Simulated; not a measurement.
# ZnBr2: the band gap under zero-point and thermal motion, part 2 of 6

How does the gap of ZnBr2 change when the atoms vibrate? The cell was relaxed beforehand at this level; its volume lies 17.0 % under that of the starting entry.

DFT PBEsol, scalar-relativistic, plane waves, PAW; PAW set soft_1.

So far, gap on the ground-state mesh (eV): step 2 (tight relaxation) 3.20.

### Step 3. Curvature at the band edges

Central differences along 13 directions give the curvature at each extremum. Two step lengths are used, which the caption names.

Input file input.yaml:

```yaml
crystal:
  lattice:
    - [3.2111248034, -1.857682072, -0.2071114301]
    - [3.2111248034, 1.857682072, -0.2071114301]
    - [-1.7168275368, 0.0, 6.6568150766]
  atoms:
    - { symbol: Zn, position: [0.0, 0.0, 0.0] }
    - { symbol: Br, position: [0.2585673126, 0.2585673126, 0.7752498159] }
    - { symbol: Br, position: [0.7414326874, 0.7414326874, 0.2247501841] }
kpoints:
  mp_grid: { grid: [8, 8, 4] }
hamiltonian:
  xc: pbesol
  pseudopotentials: { kind: paw, paw: { folder: soft_1 }, xc_functional: pbe }
scf:
  occupations: { method: gaussian, width: 0.01 }
  n_extra_bands: 9
output:
  eigenvalues: true
  eigenstates:
    kpoints:
      - [-0.5, -0.5, 0.0]
      - [-0.495911469, -0.495911469, -0.002185933]
      - [-0.502365274, -0.497634726, 0.0]
      - [-0.500263702, -0.500263702, 0.00847572]
      - [-0.498781473, -0.49543647, -0.001545688]
      - [-0.49543647, -0.498781473, -0.001545688]
      - [-0.497295438, -0.497295438, 0.004447551]
      - [-0.496922506, -0.496922506, -0.007538927]
      [... 257 more points cut here ...]
checkpoint:
  read: start.run
  write: ck
  compress: false
  write_wavefunctions: false
  write_every: 100000
```

Command:

```console
dft run input.yaml --threads 4 --pin off --max-ram 10240MiB --backend cpu --events-out ev --progress --plain --runs-dir out
```

Numbers of over 12 decimals in the logs are rounded to 6 here.

What it wrote:

```text
Warning: checkpoint.read: basis.xc_grid differs: saved 2, current 1 (points along each axis for each point of the dense box; where the key is left out runs that use forces, runs that use the stress, dielectric runs by a finite field, finite-displacement phonons, runs of phonons.displacement_patterns under a GGA or a meta-GGA, phonons by method: dfpt, dielectric runs by the response, runs on support functions, runs on [...]
[...]
Crystal: 3 atoms, lattice volume = 78.098 Å³
Basis set: ecut = 420 eV, 1533 PW (Γ)
Bands: 22, of which v1, the nominal top of the filled ones, is band 13 counted from 1 (12 counted from 0)
Symmetry: 4 space group operations
[...]
k-points: 78 of 256
[...]
SCF iter   3: F=-8756.316536 eV  HF=-8756.316536 eV  |F-HF|=1.09e-11  |Δ(HF+E_count)|=  2.29e-10  Δρ=5.56e-7  dr2=1.19e-10  ethr=2.50e-12  ⟨swp⟩=1.0  Hψ=4134  notcnv=0
SCF 1 converged in 3 iterations: F = -8756.316536 eV  dr2 = 1.19e-10
[...]
NSCF: frozen V_eff on 265 k-points
SCF converged after 3 iterations
Free energy (F): -8756.316536 eV
[...]
Internal energy: -8756.316536 eV  (E = F + TS)
E sigma→0 (E₀):  -8756.316536 eV
Fermi energy:    4.848162 eV
[...]
--- Band table (eV; the first three rows and the last of 78) ---
  k-point 0: bands = [... 9 lower, 2.9117, 2.9118, 3.1720, 3.1721, 6.4609, 8.6454, 11.0866, 11.0884, ... 5 higher]
  k-point 1: bands = [... 9 lower, 2.8851, 2.8856, 3.1961, 3.1966, 6.9884, 8.6572, 11.1327, 11.1342, ... 5 higher]
  k-point 2: bands = [... 9 lower, 2.8622, 2.8629, 3.2167, 3.2174, 7.4995, 8.6467, 11.1813, 11.1826, ... 5 higher]
  k-point 77: bands = [... 9 lower, 1.3441, 1.6015, 2.4490, 2.9383, 6.9293, 9.6629, 11.3414, 11.4666, ... 5 higher]
```

Elapsed: 5.3 s, on 4 threads of Arm Neoverse V1, shared host; peak memory 0.46 GiB; 20 s of CPU time.

This step gave:

- gap: 3.200 eV
- least direct gap at the extrema: 3.289 eV

Principal masses from central differences at 0.008 and 0.03 1/Å; none where several bands meet, where no mass tensor could be fitted or where the gap at the point is too small for a parabola. Band extrema:

```
      band             point      k1      k2       k3  valleys in the zone  degeneracy  E - E_VBM (eV)  direct gap there (eV)  m1 (m_e)  m2 (m_e)  m3 (m_e)  DOS mass of one valley (m_e)  conductivity mass (m_e)  non-parabolicity (1/eV)
conduction               Y_2    -0.5    -0.5        0                    1           1             3.2                  3.391     0.352     0.559     0.868                         0.555                    0.519                        -
conduction               L_2       0    -0.5     -0.5                    2           1             3.2                  3.391     0.353      0.56      0.87                         0.556                     0.52                        -
conduction                 Γ       0       0        0                    1           1           3.212                  3.289     0.246     0.246      0.32                         0.268                    0.267                        -
   valence  (0.12,0.12,0.31)  0.1222  0.1222   0.3127                    2           1               0                  4.498     0.379       3.4      6.33                          2.01                    0.971                        -
   valence    (0,0.12,-0.44)       0  0.1222  -0.4356                    4           1        -4.00e-4                    4.5     0.379      3.38      6.38                          2.01                     0.97                        -
```

Cartesian directions of the cell. Directional masses, by row:

```
      band             point  branch from the edge  offset from the edge (eV)  m along 100 (m_e)  m along 010 (m_e)  m along 001 (m_e)  m along 110 (m_e)  m along 101 (m_e)  m along 011 (m_e)  m along 111 (m_e)
conduction               Y_2                     1                          0              0.594              0.352              0.797              0.443              0.584              0.488               0.48
conduction               L_2                     1                          0              0.398              0.514              0.766              0.587              0.586              0.698              0.768
conduction                 Γ                     1                          0              0.246              0.246               0.32              0.246              0.283              0.278              0.269
   valence  (0.12,0.12,0.31)                     1                          0               3.39              0.378               6.26              0.685               4.11              0.716              0.961
   valence    (0,0.12,-0.44)                     1                          0              0.489               1.14               5.85               2.24               1.03               1.76               3.37
```

The refined gap is 3.200 eV, within a few meV of the value on the ground-state mesh.

### Step 4. Linear response at Γ

Polar scattering is set by the two dielectric constants and the longitudinal optical modes, which linear response at the zone centre gives.

input.yaml, the sections that differ from step 3:

```yaml
scf:
  occupations: { method: fixed }
output:
  eigenvalues: true
phonons:
  method: dfpt
  dielectric: true
  rigid_motions: translations
# crystal, kpoints, hamiltonian: as in step 3
# checkpoint: removed
```

What it wrote:

```text
[...]
Crystal: 3 atoms, lattice volume = 78.098 Å³
Basis set: ecut = 420 eV, 1533 PW (Γ), exchange–correlation on 50×50×96 points (8 copies of the dense FFT grid, shifted against one another)
Bands: 17, of which v1, the nominal top of the filled ones, is band 13 counted from 1 (12 counted from 0)
Symmetry: 4 space group operations
k-points: 132 of 256 (irreducible under 1 space group operation, time reversal used)
[...]
SCF iter   1: F=—  HF=-8757.539582 eV  |F-HF|=—  |Δ(HF+E_count)|=         —  Δρ=7.01e-2  dr2=4.02e0  ethr=3.10e-3  ⟨swp⟩=4.9  Hψ=10876  notcnv=0  defer=238
[...]
SCF iter  11: F=-8756.316530 eV  HF=-8756.316530 eV  |F-HF|=6.55e-11  |Δ(HF+E_count)|=  4.18e-11  Δρ=3.46e-7  dr2=9.55e-11  ethr=1.00e-12  ⟨swp⟩=7.7  Hψ=14258  notcnv=0
SCF 1 converged in 11 iterations: F = -8756.316530 eV  dr2 = 9.55e-11
[...]
DFPT response loops at Γ: preconditioner auto → Resta (q_TF=auto, 2.271 Å⁻¹)  ε∞=4.3 (no band partly filled); β = 1.00, the filter's whole step (`scf.mixing.beta` (0.50) is not read by the response loops at its default; to damp them type it under 1.00, their step now; it binds the ground state too); Broyden in place of MSR1
── the response to a field inside a basis, on 8×8×4 k-points: an SCF that follows is theirs, and a resumed run solves both again ──
Bands: 14, of which v1, the nominal top of the filled ones, is band 13 counted from 1 (12 counted from 0)
k-points: 72 of 256
[...]
Eigensolver: Dense (72 Hₖ)
SCF iter   1: F=—  HF=-8756.315586 eV  |F-HF|=—  |Δ(HF+E_count)|=         —  Δρ=2.27e-4  dr2=1.44e-5  ethr=1.00e-1
[...]
SCF iter   5: F=-8756.315582 eV  HF=-8756.315582 eV  |F-HF|=1.18e-9  |Δ(HF+E_count)|=   5.70e-8  Δρ=4.14e-6  dr2=7.29e-9  ethr=9.64e-10
SCF 1 converged in 5 iterations: F = -8756.315582 eV  dr2 = 7.29e-9
[...]
SCF converged after 11 iterations
Free energy (F): -8756.316530 eV
[...]
Internal energy: -8756.316530 eV  (E = F + TS)
E sigma→0 (E₀):  -8756.316530 eV
Fermi energy:    3.247333 eV
[...]
--- Band table (eV; the first three rows and the last of 132) ---
  k-point 0: bands = [... 9 lower, 2.9116, 2.9118, 3.1720, 3.1721, 6.4609, 8.6454, 11.0866, 11.0883]
  k-point 1: bands = [... 9 lower, 2.8851, 2.8856, 3.1961, 3.1966, 6.9884, 8.6572, 11.1327, 11.1342]
  k-point 2: bands = [... 9 lower, 2.8622, 2.8629, 3.2167, 3.2174, 7.4995, 8.6467, 11.1813, 11.1826]
  k-point 131: bands = [... 9 lower, 1.3441, 1.6015, 2.4490, 2.9383, 6.9293, 9.6629, 11.3414, 11.4666]
--- Phonons (Γ-DFPT): 6 representative perturbations + reference, on 132 of 256 k-points (Σ response iterations 18) ---
  k mesh reduced under 1 symmetry operation, with k and −k counted as one. Each operation leaves every solved perturbation unchanged. A smaller set is not considered because the run solves the response to a homogeneous field
  ASR residual: 6.109e-4 → 0.000e0 eV/Å²; symmetrization residual: 1.592e-5 eV/Å²
  ASR residual per site (eV/Å²): 1.70e-4 6.11e-4 6.11e-4
  Γ frequencies (cm⁻¹): 0.00 0.00 0.00 72.86 72.88 109.45 109.59 157.04 199.95
  ε∞ (high-frequency dielectric tensor):
        4.546368     0.000000    -0.077286
        0.000000     4.553866    -0.000000
       -0.077286    -0.000000     3.351785
  ε⁰ (static dielectric tensor: ions relaxed, cell fixed):
       13.208720     0.000000    -0.598889
        0.000000    13.245734    -0.000000
       -0.598889    -0.000000     3.990056
  ε⁰ − ε∞ (ionic part):
        8.662353     0.000000    -0.521603
        0.000000     8.691869    -0.000000
       -0.521603    -0.000000     0.638270
  softest optical mode at Γ: 72.86 cm⁻¹; the repairs (sum rule, projections) moved no ω² at Γ by more than (1.64 cm⁻¹)²
  Born effective charges Z* (e; rows j = field, columns β = displacement):
    site 0:
         2.76387    0.00000   -0.09230
         0.00000    2.77253   -0.00000
        -0.09217   -0.00000    1.34004
    site 1:
        -1.38194   -0.00000    0.04615
        -0.00000   -1.38627    0.00000
         0.04609    0.00000   -0.67002
    site 2:
        -1.38194   -0.00000    0.04615
        -0.00000   -1.38627    0.00000
         0.04609    0.00000   -0.67002
  Z* charge neutrality: 5.837e-3 e pre-enforcement
  solved inside a basis spanned on kpoints, on 8×8×4 k-points, its susceptibility summed on 14×14×8: ε∞ is read to err by 1.4e-2, Z* by 2.0e-2 e (field_mesh: kpoints solves on kpoints); Z* is corrected for what the basis lacks
  optical modes at Γ without the LO–TO term, one row a degenerate level:
      ω (cm⁻¹)  modes    IR ((D/Å)²/amu)
         72.86      1             0.0000
         72.88      1             0.0000
        109.45      1             3.8148
        109.59      1             3.8222
        157.04      1             0.0000
        199.95      1             0.8850
  optical modes at Γ + LO–TO along q̂ = [1.0000, 0.0000, 0.0000]:
      ω (cm⁻¹)  modes    IR ((D/Å)²/amu)
         72.86      1             0.0000
         72.88      1             0.0000
        109.59      1             3.8222
        157.04      1             0.0000
        186.28      1             3.7607
        200.26      1             0.9391
  optical modes at Γ + LO–TO along q̂ = [0.0000, 1.0000, 0.0000]:
      ω (cm⁻¹)  modes    IR ((D/Å)²/amu)
         72.86      1             0.0000
         72.88      1             0.0000
        109.45      1             3.8148
        157.04      1             0.0000
        186.90      1             3.8222
        199.95      1             0.8850
  optical modes at Γ + LO–TO along q̂ = [0.0000, 0.0000, 1.0000]:
      ω (cm⁻¹)  modes    IR ((D/Å)²/amu)
         72.86      1             0.0000
         72.88      1             0.0000
        109.59      1             3.8222
        109.93      1             3.8126
        157.04      1             0.0000
        217.23      1             0.8871
```

It took 70 s on 4 threads; peak memory 1 GiB; 4.4 min of CPU time.

Numbers from this step:

* point group: 2/m

ε∞:

```
 4.55  0.00 -0.08
 0.00  4.55  0.00
-0.08  0.00  3.35
```

ε₀ (ions relaxed, fixed cell):

```
13.21  0.00 -0.60
 0.00 13.25  0.00
-0.60  0.00  3.99
```

Born charge (rows field, columns displacement) (e), principal values of the symmetric part by kind of site:

```
atom  atoms with these values    low  middle   high   mean
 Zn1                        1   1.33    2.77   2.77   2.29
 Br2                        2  -1.39   -1.38  -0.67  -1.15
```

In full for Zn1:

```
 2.76  0.00 -0.09
 0.00  2.77  0.00
-0.09  0.00  1.34
```

No LO-TO term; unit eigenvectors of the mass-weighted matrix. The modes at Γ (shares of kinetic energy by element, %):

```
mode  frequency (cm⁻¹)  symmetry  Zn %  Br %
   1               0.0         -    29    71
   2               0.0         -    29    71
   3               0.0         -    29    71
   4              72.9         -     0   100
   5              72.9         -     0   100
   6             109.5         -    71    29
   7             109.6         -    71    29
   8             157.0        Ag     0   100
   9             199.9        Bu    71    29
```

Displacements in mode 4 (72.9 cm⁻¹), the largest set to 1:
```
Zn1  0.00  0.00  0.00
Br2  1.00  0.00 -0.06
Br3 -1.00  0.00  0.06
```

Displacements in mode 9 (199.9 cm⁻¹), the largest set to 1:
```
Zn1  0.07  0.00  1.00
Br2 -0.03  0.00 -0.41
Br3 -0.03  0.00 -0.41
```

The ions raise the dielectric constant from 4.15 to 10.1, as means over the axes. At Γ itself the modes leave out the LO-TO term; with it the longitudinal polar modes lie above their transverse partners.

[end of part 2 of 6]

[Launcher and loader lines and one remark on files are left out of these logs.]

[Logs are printed without paths, hosts, clocks, repeated set-up lines and the standing remarks that a program may print on its own settings, such as how far it seeks lower states.]

[Hosts, paths, dates, database ids (printed as entryN), source tags and the programs' standing remarks are cut or masked in the printed files.]
